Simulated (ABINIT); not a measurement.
# Image-charge energy of a triply charged point defect in two ZnSe supercells

A charged defect in a periodic calculation is repeated in every supercell, and the energy obtained includes its interaction with all the copies. Anyone who wants the formation energy or the charge-transition levels of a single defect in ZnSe must know how large this unwanted part is, and whether a larger cell is a practical cure. The volume of the supercell alone gives an estimate, worked here for a 4×4×4 and a 2×5×5 cell. The first attempt contains an error, which is found and put right further on.

## From a lattice of charges to a sphere

A periodic array of charges $qe$ has a finite energy only with a uniform neutralising background. The defect is taken as a point charge and the crystal as a uniform, linear dielectric. The interaction energy per supercell of volume $V$ is then

$$W=-\alpha\,\frac{q^2e^2}{8\pi\varepsilon_0\varepsilon L},\qquad L=V^{1/3},$$

where $\alpha$ depends only on the shape of the lattice. Because the atoms relax, $\varepsilon$ is the static constant, which includes the response of the ions.

Now replace the supercell by a sphere of equal volume, $V=4\pi R^3/3$. The sphere is neutral and has no field outside, so different spheres do not interact. In units of $q^2e^2/4\pi\varepsilon_0\varepsilon R$, the point charge in its background contributes $-3/2$ and the background's self-energy $+3/5$. The energy is too low by

$$E=-W=\frac{9}{10}\,\frac{q^2e^2}{4\pi\varepsilon_0\varepsilon R},\qquad \alpha_{\text{sphere}}=\frac95\left(\frac{4\pi}{3}\right)^{1/3}.$$

This is an upper bound for any lattice. Spread each point charge into a uniform ball of radius $R$. The balls and the background together have a field energy that cannot be negative. Shrinking the balls back to points removes their self-energy, $3/5$ each, and lowers their energy in the background by $3/10$ each, while the repulsion between different charges can only grow. The total therefore cannot fall below $-9/10$ per charge.

In an anisotropic crystal, dividing each principal coordinate by $\sqrt{\varepsilon_i}$ restores the vacuum problem on a deformed lattice, and the geometric mean of the $\varepsilon_i$ takes the place of $\varepsilon$. ZnSe in the zinc-blende structure is cubic, so the lattice keeps its shape.

## The two supercells

| quantity | symbol | value | unit | origin |
| --- | --- | --- | --- | --- |
| size of the defect's charge | $q$ | 3 | e | chosen condition |
| volume of the unit cell | $V_0$ | 43.124 | Å³ | from the cell |
| atoms in it | $N_0$ | 2 | – | from the cell |
| cells in the 4×4×4 supercell | $n_1$ | 64 | – | chosen condition |
| cells in the 2×5×5 supercell | $n_2$ | 50 | – | chosen condition |
| static dielectric constant | $\varepsilon$ | 10.10 | – | computed [1] |

[1] Computed: ABINIT 10.8.3, DFT LDA, scalar-relativistic, plane waves, PseudoDojo norm-conserving pseudopotentials.

Constants: $e^2/4\pi\varepsilon_0$ = 14.4 eV Å.

Edges and angles of the unit cell (from the cell):

| a (Å) | b (Å) | c (Å) | α (°) | β (°) | γ (°) |
| --- | --- | --- | --- | --- | --- |
| 3.936 | 3.936 | 3.936 | 60.00 | 60.00 | 60.00 |

The starting structure was taken from the Crystallography Open Database. For the 4×4×4 supercell,

$$R_1=\left(\frac{3n_1V_0}{4\pi}\right)^{1/3}=\left(\frac{3\times64\times43.124\ \text{Å}^3}{4\pi}\right)^{1/3}=\left(\frac{8280\ \text{Å}^3}{4\pi}\right)^{1/3}=8.702\ \text{Å},$$

$$E_1=\frac{0.9\times3^2\times14.4\ \text{eV Å}}{10.10\times8.702\ \text{Å}}=\frac{0.9\times3^2\times14.4}{87.89}\ \text{eV}=1.327\ \text{eV}.$$

For the 2×5×5 supercell,

$$R_2=\left(\frac{3\times50\times43.124\ \text{Å}^3}{4\pi}\right)^{1/3}=\left(\frac{6469\ \text{Å}^3}{4\pi}\right)^{1/3}=8.014\ \text{Å},$$

$$E_2=\frac{0.9\times3^2\times14.4\ \text{eV Å}}{10.10\times8.014\ \text{Å}}=\frac{0.9\times3^2\times14.4}{80.94}\ \text{eV}=1.441\ \text{eV}.$$

## Atoms needed for 0.1 eV

At fixed shape $E\propto1/R\propto N^{-1/3}$, so halving the energy costs eight times the atoms. Starting from the 4×4×4 cell,

$$N_{0.1}=n_1N_0\left(\frac{E_1}{0.1\ \text{eV}}\right)^3=64\times2\times\left(\frac{1.327}{0.1}\right)^3=3.0\times10^{5}.$$

This is far beyond routine density-functional work. The energy has to be corrected for, not outgrown.

## The error of a transition level

The level between charges $q$ and $q-1$ is the Fermi energy at which both states cost the same. Let $\delta\varepsilon$ be its error in the 4×4×4 cell if nothing is corrected. The transition from $q=3$ to $q'=2$ moves one elementary charge, and the image energy goes as the square of the charge, so

$$\delta\varepsilon=E_1\frac{(q-q')^2}{q^2}=\frac{1.327\ \text{eV}}{3^2}=0.147\ \text{eV}.$$

A check is to apply the same formula to the other levels. Between charges 2 and 1, and between 1 and 0, the difference is again one, so all three levels get the same error. Going from charge 3 to the neutral defect, which has no image energy, the three errors must add up to the whole of $E_1$. Three equal errors of one ninth make only a third of it.

The fault is in squaring the difference of the charges. The level is a difference of two total energies from two separate calculations, and each contains the image energy of its own full charge. The squares must be taken first and then subtracted:

$$\delta\varepsilon=E_1\frac{q^2-(q-1)^2}{q^2}=E_1\frac{2q-1}{q^2}=1.327\ \text{eV}\times\frac{2\times3-1}{3^2}=0.737\ \text{eV}.$$

The three levels now carry five, three and one ninths of $E_1$, which add up correctly. The state of charge 3 is lowered more than that of charge 2. For a positive defect the uncorrected level therefore lies too high above the valence band; for a negative one the error has the same size and the level lies too low.

| step | symbol | value | unit |
| --- | --- | --- | --- |
| radius of the sphere, first supercell | $R_1$ | 8.702 | Å |
| image energy, sphere, first supercell | $E_1$ | 1.327 | eV |
| radius of the sphere, second supercell | $R_2$ | 8.014 | Å |
| image energy, sphere, second supercell | $E_2$ | 1.441 | eV |
| atoms for 0.1 eV | $N_{0.1}$ | 3.0×10⁵ | – |
| error of the level between charges q and q − 1 if nothing is corrected, first supercell | $\delta\varepsilon$ | 0.737 | eV |

## Against the Ewald sum

The reference keeps the point charge, the background and the computed dielectric tensor, but uses the true lattice of the supercell. The Coulomb sum is split into a rapidly converging part in real space and another in reciprocal space, with the background cancelling the divergent term.

| quantity | model | reference value | unit | model less reference |
| --- | --- | --- | --- | --- |
| 4×4×4 supercell | 1.327 | 1.321 (a) | eV | +0.0060 (+0.5 %) |
| 2×5×5 supercell | 1.441 | 1.125 (a) | eV | +0.316 (+28 %) |

(a) Ewald sum for the lattice of the supercell with the full dielectric tensor.

Both sides use the same dielectric response and the same volume, so the differences are due to shape alone. The 4×4×4 cell repeats on a face-centred cubic lattice, which is close-packed, and the sphere is nearly exact there. The 2×5×5 cell has one edge of about 8 Å and two of about 20 Å. Its charges form rows with close neighbours, whose repulsion cancels part of the attraction to the background. The sphere cannot see this and overshoots by 0.316 eV. It even puts the two cells in the wrong order.

The lower energy of the 2×5×5 cell is no advantage. Along the short edge the defect's orbitals and strain field overlap more with those of its images, and no point-charge formula removes that.

## Using the correction

The image energy is added to the computed energy of the charged defect before formation energies or levels are compared with experiment. An error of about 0.1 eV is usually bearable: it changes an equilibrium concentration by a factor of about three at 1000 K, and seldom alters the assignment of a deep level. The uncorrected level error of 0.737 eV is not bearable. For the 4×4×4 cell the sphere formula is good enough; for the 2×5×5 cell the Ewald sum is needed.

The dielectric constant should match the functional used for the defect, because the correction must remove the interaction as that calculation screens it. The value here comes from the local-density approximation, which tends to overstate screening. If it were combined with a defect calculation whose own constant is ten percent lower, the correction in the 4×4×4 cell would be too small by roughly 0.15 eV, more than the whole allowance.

The finite extent of the defect charge and the alignment of the potentials add terms that fall as $1/L^3$ and must be treated separately. For a shallow defect, whose orbital spreads over the whole supercell, the point-charge picture itself fails.

Measured cost of this study's runs, whether or not they are used above (ABINIT, LDA, ZnSe, 2 atoms), on shared hosts:

| run | k-mesh | cutoff | hardware | wall time |
| --- | --- | --- | --- | --- |
| relax cell and atoms | 8×8×8 | 48 Ha | 16 MPI ranks of Arm Neoverse N1 | 1.9 min |
| single point | 6×6×6 | 39 Ha | 16 MPI ranks of Arm Neoverse N1 | 23 s |
| zone-centre linear response | 6×6×6 | 39 Ha | 16 MPI ranks of Arm Neoverse N1 | 26 min |
| zone-centre analysis | 6×6×6 | 39 Ha | 1 thread of Arm Neoverse N1 | 1.1 s |

Each time is that of one step. Some steps read the files of earlier runs, which need not all be listed here.
